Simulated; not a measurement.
**From PBEsol to G0W0: Lu2CCl2 (layers cut from the bulk crystal)**

How far does one-shot GW move the PBEsol gap of Lu2CCl2 (layers cut from the bulk crystal)?

Calculated with an electronic-structure code; PBEsol, then G0W0 on it, plane waves, PAW.

This is a report of a sequence of runs, with most program output left out.

In doubt: one-shot GW on d or f shells is unsure (step 4), so the values of those runs are not to be relied on.

## Step 1: Starting point

The cell holds 5 atoms: 2 Cl, 2 Lu and 1 C. Its edges and angles: a = 3.587 Å, b = 3.587 Å, c = 39.200 Å, α = 90.0°, β = 90.0°, γ = 120.0°. It derives from Lu2CCl2. Vacuum lies along c.

The start is a generated structure, not a measured one. At the settings of the band run the largest force is still 0.06 eV/Å. Spin-orbit coupling is left out unless a step names it. The default PAW set here is soft_2. Its files were made with PBE. The Coulomb interaction is cut off across the vacuum.

## Step 2: Relaxing the structure

Gaps follow bond lengths, so the structure is brought to rest first.

This step: DFT, PBEsol-D3(BJ), plane waves, PAW.

input.yaml reads:

```yaml
crystal:
  lattice:
    - [3.5868221289, 0.0, 0.0]
    - [-1.7934110645, 3.1062790826, 0.0]
    - [0.0, 0.0, 39.2]
  atoms:
    - { symbol: Cl, position: [0.27620677, 0.72379323, 0.4232724272] }
    - { symbol: Lu, position: [0.94287344, 0.05712656, 0.4671341546] }
    - { symbol: C, position: [0.60954011, 0.39045989, 0.5] }
    - { symbol: Lu, position: [0.27620677, 0.72379323, 0.5328658454] }
    - { symbol: Cl, position: [0.94287344, 0.05712656, 0.5767275728] }
  periodic: [true, true, false]
kpoints:
  mp_grid: { grid: [6, 6, 1] }
hamiltonian:
  xc: pbesol
  dispersion: d3bj
scf:
  occupations: { method: fermi_dirac, width: 0.02 }
relax:
  f_tol: 0.01
  max_steps: 100
  cell: {}
```

The run is started by

```console
> dft run input.yaml --threads 4 --pin off --max-ram 17510MiB --backend cpu --events-out ev --progress --plain --runs-dir out
```

Elapsed: 15 s, on 4 threads of Arm Neoverse V2, shared host; peak memory 0.82 GiB.

The steps of the relaxation:

```csv
step,energy less that of the first step (eV),largest force component (eV/Å),volume (Å³)
1,0.0000,0.1727,436.75
2,-0.0107,0.5938,421.90
3,-0.0233,0.3696,416.01
4,-0.0387,0.0164,422.91
5,-0.0388,0.0019,423.22
6*,-0.0375,0.0018,423.22
```

Relaxation steps marked * repeat the geometry before them on a plane-wave basis chosen anew for their cell, so energy and pressure can jump there.

Forces are held to the 12 operations that the run works with; a distortion that breaks them can't arise in this run.

```csv
cell as run,before,after,change
a (Å),3.587,3.531,-1.6 %
b (Å),3.587,3.531,-1.6 %
```

Final coordinates:

```cif
data_structure
_symmetry_space_group_name_H-M 'P 1'
_symmetry_Int_Tables_number 1
_cell_length_a 3.5308
_cell_length_b 3.5308
_cell_length_c 39.2000
_cell_angle_alpha 90.000
_cell_angle_beta 90.000
_cell_angle_gamma 120.000
_cell_volume 423.22
loop_
_atom_site_label
_atom_site_type_symbol
_atom_site_fract_x
_atom_site_fract_y
_atom_site_fract_z
_atom_site_occupancy
Cl1 Cl 0.27621 0.72379 0.42349 1
Lu2 Lu 0.94287 0.05713 0.46728 1
C3 C 0.60954 0.39046 0.50000 1
Lu4 Lu 0.27621 0.72379 0.53272 1
Cl5 Cl 0.94287 0.05713 0.57651 1
```

## Step 3: The PBEsol band structure

The cheap functional maps the bands first; the places of the edges decide which points the dearer methods must see.

This step: DFT, PBEsol, plane waves, PAW.

The cell differs from the one that the last finished run ended in (c 39.200 → 35.200 Å).

input.yaml reads:

```yaml
crystal:
  lattice:
    - [3.5308224587, 0.0, 0.0]
    - [-1.7654112294, 3.0577819455, 0.0]
    - [0.0, 0.0, 35.2]
  atoms:
    - { symbol: Cl, position: [0.2762067727, 0.7237932273, 0.4147911811] }
    - { symbol: Lu, position: [0.9428734393, 0.0571265607, 0.4635571155] }
    - { symbol: C, position: [0.609540106, 0.390459894, 0.5] }
    - { symbol: Lu, position: [0.2762067727, 0.7237932273, 0.5364428845] }
    - { symbol: Cl, position: [0.9428734393, 0.0571265607, 0.5852088189] }
  periodic: [true, true, false]
kpoints:
  mp_grid: { grid: [6, 6, 1] }
  band_path:
    path:
      - [0, 0, 0]
      - [0.5, 0, 0]
      - [0.3333333333333, 0.3333333333333, 0]
      - [0, 0, 0]
    npoints: 10
hamiltonian:
  xc: pbesol
scf:
  occupations: { method: fermi_dirac, width: 0.02 }
  n_extra_bands: 5
output:
  eigenvalues: true
  forces: true
  stress: true
  write_density: true
  write_potential: true
  elf: true
  volumetric_format: npy
```

Wall time 5.6 s (4 threads); peak memory 0.77 GiB; 21 s of CPU time.

This step gave:

| Property | Result |
| --- | --- |
| filled bands | 34 |
| gap | 0.7531 eV |
| valence top at | Γ |
| conduction bottom at | M |
| least direct gap | 0.8826 eV |
| cell height | 35.2 Å |
| thickness between outer atoms | 5.999 Å |
| ionisation potential (top face) | 5.629 eV |
| electron affinity (top face) | 4.876 eV |

The gap is indirect, with the least direct gap 0.13 eV higher.

The electronic bands at the labelled points (eV, zero at the top of the highest nominally filled band):

| point | band 31 | band 32 | band 33 | band 34 | band 35 | band 36 | band 37 | band 38 |
| --- | --- | --- | --- | --- | --- | --- | --- | --- |
| Γ | -2.58 | -1.17 | 0.00 | 0.00 | 3.24 | 3.24 | 3.42 | 4.17 |
| halfway | -2.80 | -1.10 | -0.97 | -0.16 | 1.70 | 3.95 | 4.50 | 4.79 |
| M | -2.95 | -1.86 | -0.61 | -0.13 | 0.75 | 4.39 | 5.65 | 6.40 |
| halfway | -3.18 | -1.78 | -0.88 | -0.56 | 1.90 | 4.79 | 4.98 | 5.45 |
| K | -3.24 | -1.50 | -1.50 | -0.50 | 3.59 | 4.02 | 4.02 | 5.51 |
| halfway | -2.91 | -1.22 | -0.92 | -0.49 | 2.35 | 2.98 | 4.93 | 5.42 |
| Γ | -2.58 | -1.17 | 0.00 | 0.00 | 3.24 | 3.24 | 3.42 | 4.17 |

Valence density in the ca plane at fractional y = 0.057, with atoms of Lu and Cl within 0.2 Å of it. It is the smooth field of the valence electrons, not physical close to the nuclei.

Values in e/Å³, 5 rows by 16 columns, each cell a mean:
```
 0  0  0  0  0  0  1 20  3  0  0  1  1  0  0  0
 0  0  0  0  0  0  0  1  0  0  0  1  0  0  0  0
 0  0  0  0  0  0  0  0  0  0  0  0  0  0  0  0
 0  0  0  0  0  0  0  0  0  0  0  0  0  0  0  0
 0  0  0  0  0  0  1 12  2  0  0  1  1  0  0  0
```
Columns run along c (16.0 Å, from fractional 0.25 to 0.71 of the cell), rows up along a (3.5 Å). Atoms in or near the plane, at fractional coordinates: Lu at (0.46, 0.94), Cl at (0.59, 0.94).

ELF in the ca plane at fractional y = 0.057, with atoms of Lu and Cl within 0.2 Å of it. It is the smooth field of the valence electrons, not physical close to the nuclei.

Ten even steps from '0' (0.00) to '9' (0.88), each cell a mean:
```
00000000000000000059999401112797369974100000
00000000000000011038997212211589899974100000
00000000000002354213552234200269999742000000
00000000000025788631013564111014664310000000
00000000000136899852136874222100000000000000
00000000000136888841125774211101221000000000
00000000000013577411211354110137887531000000
00000000000001222126884123201389999863100000
00000000000000000049998311112698689974100000
```
Columns run along c (16.0 Å, from fractional 0.25 to 0.71 of the cell), rows up along a (3.5 Å). Atoms in or near the plane, at fractional coordinates: Lu at (0.46, 0.94), Cl at (0.59, 0.94).

## Step 4: G0W0 on the 6×6×1 mesh

G0W0 replaces the xc potential by the self-energy, built once from these orbitals. Only a window of levels is corrected, while the sums run over the empty bands that the input names.

This step: G0W0 on PBEsol, plane waves, PAW.

input.yaml, the sections that differ from step 3:

```yaml
kpoints:
  mp_grid: { grid: [6, 6, 1] }
scf:
  occupations: { method: fixed }
  convergence: { dr2_threshold: 1.0e-10 }
gw:
  n_empty_bands: 452
  ecut_chi: 65.0
  qp_bands: [v2, c2]
  qp_kpoints: band_edges
  screening: { model: contour_deformation }
# crystal, hamiltonian: as in step 3
# output: removed
```

Run time: 4 min. Hardware: 4 threads; peak memory 3.2 GiB; 16 min of CPU time.

This step gave:

```
bands summed                                 : 486
plane waves in the screening matrix          : 461
q-points in the mesh                         : 36
G0W0 gap on the mesh                         : 1.541 eV
k of the valence top                         : 0, 0, 0
k of the conduction bottom                   : 0, -0.5, 0
starting gap on the mesh                     : 0.7531 eV
Z at the valence top                         : 0.6669
Z at the conduction bottom                   : 0.6949
least direct G0W0 gap on the computed points : 1.617 eV
```

The gap on the mesh goes from 0.75 eV to 1.54 eV, a correction of +0.79 eV. Between the two edge states, bare exchange in place of the xc potential would open the gap by 6.69 eV, and correlation takes back 5.90 eV.

Limits: finite bands, cutoff and mesh; coarse mesh for a sheet; no spin-orbit coupling. v1 is the top filled band, c1 the lowest empty one. The levels before and after the correction (eV, zero at the valence-band top of each column):

|  | conduction bottom | valence top |
| --- | --- | --- |
| Kohn-Sham | 0.75 | 0.00 |
| G0W0 | 1.54 | 0.00 |

|  | level | occupation | energy (eV) |
| --- | --- | --- | --- |
| Kohn-Sham | Γ v2-v1 | 2 | 0.000 |
| Kohn-Sham | Γ c1-c2 | 0 | 3.237 |
| Kohn-Sham | (0 -0.5 0) v2 | 2 | -0.606 |
| Kohn-Sham | (0 -0.5 0) v1 | 2 | -0.130 |
| Kohn-Sham | (0 -0.5 0) c1 | 0 | 0.753 |
| Kohn-Sham | (0 -0.5 0) c2 | 0 | 4.394 |
| G0W0 | Γ v2-v1 | 2 | 0.000 |
| G0W0 | Γ c1-c2 | 0 | 4.159 |
| G0W0 | (0 -0.5 0) v2 | 2 | -0.563 |
| G0W0 | (0 -0.5 0) v1 | 2 | -0.076 |
| G0W0 | (0 -0.5 0) c1 | 0 | 1.541 |
| G0W0 | (0 -0.5 0) c2 | 0 | 5.337 |

How the two edges are built up, in eV (the quasiparticle level is the starting level plus Σx plus Σc less Vxc):

```
 run               edge  start      Σx     Σc     Vxc     Z     QP
G0W0        valence top  -5.63  -20.74   2.30  -18.15  0.67  -5.93
G0W0  conduction bottom  -4.88   -8.94  -3.61  -13.04  0.69  -4.39
```

## Step 5: Spin-orbit coupling

The many-body steps leave out spin-orbit coupling, so its effect is taken from a two-component run, with twice the bands.

This step: DFT, PBEsol with spin-orbit coupling, plane waves, PAW.

input.yaml, the sections that differ from step 4:

```yaml
kpoints:
  mp_grid: { grid: [9, 9, 1] }
  band_path:
    path:
      - [0, 0, 0]
      - [0.5, 0, 0]
      - [0.3333333333333, 0.3333333333333, 0]
      - [0, 0, 0]
    npoints: 10
scf:
  occupations: { method: fermi_dirac, width: 0.02 }
  n_extra_bands: 10
magnetization:
  noncollinear: true
  spin_orbit: true
output:
  eigenvalues: true
  forces: true
  stress: true
# crystal, hamiltonian: as in step 4
# gw: removed
```

The job ended after 93 s (4 threads; peak memory 2.1 GiB).

This step gave:

| Item | Value |
| --- | --- |
| filled bands | 68 |
| gap | 0.7380 eV |
| valence top at | Γ |
| conduction bottom at | M |
| least direct gap | 0.8552 eV |
| cell height | 35.2 Å |
| thickness between outer atoms | 5.999 Å |
| ionisation potential (top face) | 5.610 eV |
| electron affinity (top face) | 4.872 eV |

The gap stands −0.02 eV against PBEsol.

With spin-orbit coupling the PBEsol gap goes from 0.753 eV to 0.738 eV, a change of −0.015 eV, read at the same corners and edge points and on the mesh. Added to the G0W0 gap, 1.541 eV, it gives 1.526 eV.

## Step 6: What came out

- PBEsol gap: 0.75 eV, indirect
- G0W0 gap on the mesh: 1.54 eV, from k = Γ to k = (0.000, -0.500, 0.000)
- with the spin-orbit change: 1.53 eV
- GW settings: 6×6×1 mesh, 452 empty bands, screening to 65 eV
- known limits: not at the basis limit; coarse mesh for a sheet

In words: G0W0 changes the gap by +0.79 eV, from 0.75 eV to 1.54 eV on the mesh: the valence edge shifts by −0.30 eV and the conduction edge by +0.49 eV on the run's own scale; in a sheet such absolute shifts are far from their band limit. Z is 0.67 and 0.69 at the edges. The GW step took 4 min, about 42 times the 5.6 s of the PBEsol step. The run is at finite bands, cutoff and mesh; with a second rung (486 bands and 65 eV gave 1.54 eV, 864 bands and 97.5 eV 1.58 eV), a line in one over the bands estimates the limit at 1.64 eV on this mesh. The mesh in the plane is coarse for a sheet; gap and any exciton binding can still move on denser ones.

[Paths, hosts, dates, memory and timing lines, banners, echoed tables and standing remarks are left out of the program output.]

[Logs are printed without paths, hosts, clocks, repeated set-up lines and the standing remarks that a program may print on its own settings, such as how far it seeks lower states.]

[Runs of the session that timed out or met a known fault of the program may be left out.]

[Cells called generated may have been cut or substituted from an entry of the Crystallography Open Database or the Materials Project.]

[Hosts, paths, dates, database ids (printed as entryN), source tags and the programs' standing remarks are cut or masked in the printed files.]
